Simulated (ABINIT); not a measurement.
# BaTiO3 (P4mm): G0W0 with and without spin-orbit coupling, part 2 of 2

Is the spin-orbit change of the gap of BaTiO3 (P4mm) the same in DFT and in GW?

ABINIT 10.8.3; PBE and many-body steps on it, plane waves. Known limits of the many-body steps: not at the basis limit; screening head approximate; no spin-orbit coupling in some runs; coarse k mesh.

So far. Step 4 (Scalar-relativistic): The gap on the mesh goes from 1.85 eV to 3.36 eV, a correction of +1.50 eV. Step 5 (Empty states on the mesh, 2×2×2 mesh, 112 bands): On this mesh the gap is 1.845 eV.

## Step 7: With spin-orbit coupling

This step: G0W0 on PBE with spin-orbit coupling, plane waves, norm-conserving pseudopotentials.

run.abi

```
acell 3*1.0 Angstrom
rprim 
  3.990480000000 0.000000000000 0.000000000000
  0.000000000000 3.990480000000 0.000000000000
  0.000000000000 0.000000000000 4.023030000000
ntypat 3
znucl 56 22 8
natom 5
typat 1 2 3 3 3
xred 
  0.000000000000 0.000000000000 0.000000000000
  0.500000000000 0.500000000000 0.522000000000
  0.500000000000 0.500000000000 0.979000000000
  0.500000000000 0.000000000000 0.488000000000
  0.000000000000 0.500000000000 0.488000000000
pp_dirpath "pseudos"
pseudos "Ba.upf, Ti.upf, O.upf"
ecut 38
nspinor 2
ngkpt 2 2 2
nshiftk 1
shiftk 0 0 0
kptopt 1
chksymbreak 0
istwfk *1
occopt 1
irdwfk 1
optdriver 4
nband 102
gwcalctyp 0
ecutsigx 38
symsigma 0
nkptgw 2
kptgw 
  0.5000000000 0.5000000000 0.5000000000
  0.0000000000 0.0000000000 0.0000000000
bdgw 
  37 44
  37 44
ecuteps 3.6
irdscr 1
ppmodel 1
indata_prefix "in"
outdata_prefix "out"
tmpdata_prefix "tmp"
```

Started as:

```console
> OMP_NUM_THREADS=1 mpirun -n 4 abinit run.abi > log
```

Numbers of over 12 decimals in the logs are rounded to 6 here.

The log of the run:

```text
.Version 10.8.3 of ABINIT. v10.8.2 released Aug 2026.

 Symmetries : space group P4 m m (# 99); Bravais tP (primitive tetrag.)
[... echo of the input left out ...]
== DATASET  1 ==================================================================
-   mpi_nproc: 4, omp_nthreads: 1 (-1 if OMP is not activated)

--- !DatasetInfo
iteration_state: {dtset: 1, }
dimensions: {natom: 5, nkpt: 6, mband: 102, nsppol: 1, nspinor: 2, nspden: 1, mpw: 4868, }
cutoff_energies: {ecut:  38.0, pawecutdg:  -1.0, }
electrons: {nelect:   4.00000000E+01, charge:   0.00000000E+00, occopt:   1.00000000E+00, tsmear:   1.00000000E-02, }

 SIGMA: Calculation of the GW corrections

 Based on a program developped by R.W. Godby, V. Olevano, G. Onida, and L. Reining.
 Incorporated in ABINIT by V. Olevano, G.-M. Rignanese, and M. Torrent.
.Using double precision arithmetic ; gwpc =  8

[... cell and pseudopotentials left out ...]
--------------------------------------------------------------------------------

 ==== K-mesh for the wavefunctions ====
 Number of points in the irreducible wedge :     6
[... list of points left out ...]
 Together with  8 symmetry operations and time-reversal symmetry
 yields     8 points in the full Brillouin Zone.

 ==== Q-mesh for screening function ====
 Number of points in the irreducible wedge :     6
[... list of points left out ...]
 Together with  8 symmetry operations and time-reversal symmetry
 yields     8 points in the full Brillouin Zone.

 vcoul_init : cutoff-mode = AUXILIARY_FUNCTION
 q-points for optical limit:   1
     1)      0.000010    0.000020    0.000030
 setmesh: FFT mesh size selected  =    45x   45x   45
          total number of points  =        91125

 Number of electrons calculated from density =   40.0000; Expected =   40.0000
[...]
number of omega for Sigma on real axis              0
 max omega for Sigma on real axis  [eV]           0.00
 zcut for avoiding poles [eV]                     0.10

 EPSILON^-1 parameters (SCR file):
 dimension of the eps^-1 matrix on file            147
 dimension of the eps^-1 matrix used               147
 number of plane-waves for wavefunctions          4865
 number of bands                                   102
 number of q-points in IBZ                           6
 number of frequencies                               2
 number of real frequencies                          1
 number of imag frequencies                          1

 matrix elements of self-energy operator (all in [eV])

 Perturbative Calculation

--- !SelfEnergy_ee
iteration_state: {dtset: 1, }
kpoint     : [   0.500,    0.500,    0.500, ]
spin       : 1
KS_gap     :    4.241
QP_gap     :    6.024
Delta_QP_KS:    1.783
data: !SigmaeeData |
     Band     E0 <VxcDFT>   SigX SigC(E0)      Z dSigC/dE  Sig(E)    E-E0       E
       37   6.550 -19.988 -24.722   5.513   0.766  -0.306 -19.391   0.596   7.146
       38   6.550 -19.988 -24.722   5.513   0.766  -0.306 -19.391   0.596   7.146
       39   6.720 -20.046 -24.850   5.605   0.764  -0.308 -19.434   0.612   7.332
[...]
--- !SelfEnergy_ee
iteration_state: {dtset: 1, }
kpoint     : [   0.000,    0.000,    0.000, ]
spin       : 1
KS_gap     :    2.172
QP_gap     :    3.723
Delta_QP_KS:    1.552
data: !SigmaeeData |
     Band     E0 <VxcDFT>   SigX SigC(E0)      Z dSigC/dE  Sig(E)    E-E0       E
[...]
43   8.923 -19.035 -11.749  -4.548   0.780  -0.282 -16.899   2.136  11.059
       44   8.923 -19.035 -11.749  -4.548   0.780  -0.282 -16.899   2.136  11.059

== END DATASET(S) ==============================================================
================================================================================

 -outvars: echo values of variables after computation  --------
           etotal      0.0000000000E+00
            nband         102
             nkpt           6
          spgroup          99
 [... the other variables as echoed above ...]

 Calculation completed.
```

The job ended after 15 s (4 MPI ranks of Arm Neoverse V2, shared host; peak memory 1.4 GiB).

Numbers from this step:

| Item | Value |
| --- | --- |
| G0W0 gap on the points computed | 3.361 eV |
| starting gap on the mesh | 1.845 eV |
| k of the valence top | 0.5, 0.5, 0.5 |
| k of the conduction bottom | 0, 0, 0 |
| Z at the valence top | 0.764 |
| Z at the conduction bottom | 0.78 |
| least direct G0W0 gap on the computed points | 3.724 eV |

Against G0W0 in ABINIT (2×2×2 mesh, 51 bands, screening to 98 eV, Godby-Needs plasmon pole), the gap moves by +0.005 eV.

## Step 8: The runs together

Times are wall times on 4 MPI ranks of Arm Neoverse V2, shared host, good to a factor of about two. A run's time includes the screening step that it read.

| run | mesh | bands | screening cutoff (eV) | DFT gap (eV) | gap on the mesh (eV) | direct (eV) | ε∞ used | time |
| --- | --- | --- | --- | --- | --- | --- | --- | --- |
| scalar-relativistic | 2×2×2 | 51 | 98 | 1.851 | 3.356 | 3.768 | 8.88 | 8.3 s |
| with spin-orbit coupling | 2×2×2 | 102 | 98 | 1.845 | 3.361 | 3.724 | 8.90 | 36 s |

## Step 9: What came out

| Quantity | Value |
| --- | --- |
| scalar-relativistic | 3.356 eV |
| with spin-orbit coupling | 3.361 eV |
| known limits | not at the basis limit; screening head approximate; no spin-orbit coupling in some runs; coarse k mesh |

What this shows: With spin-orbit coupling: +0.005 eV against scalar-relativistic, −0.006 eV of it in the start. Bands and cutoff are finite, so the gap is not at the basis limit. The miss can reach some tenths of an eV and take either sign; the mesh is an error of its own. In the G0W0 runs levels were corrected at 2 k points alone, so a gap called «on the mesh» is the least over those, and an edge elsewhere would be missed. The 2×2×2 mesh is coarse for this cell, which bears on the long-range parts of exchange and screening. The long-wavelength limit of the screening leaves out the non-local commutator, which shifts ε∞.

[Paths, hosts, dates, memory and timing lines, banners, echoed tables and standing remarks are left out of the program output.]

[Logs are printed without paths, hosts, clocks, repeated set-up lines and the standing remarks that a program may print on its own settings, such as how far it seeks lower states.]

[Runs of the session that timed out or met a known fault of the program may be left out.]

[Hosts, paths, dates, database ids (printed as entryN), source tags and the programs' standing remarks are cut or masked in the printed files.]

[G0W0 gaps are taken among the corrected bands and points alone; a level outside them can change the order at an edge.]

[Where the unnamed code stands beside ABINIT at settings called matched, ABINIT's density can come from a denser mesh and the files from another edition; pairs whose starting gaps differed by over 0.03 eV were left out, so agreement reads better than it is.]
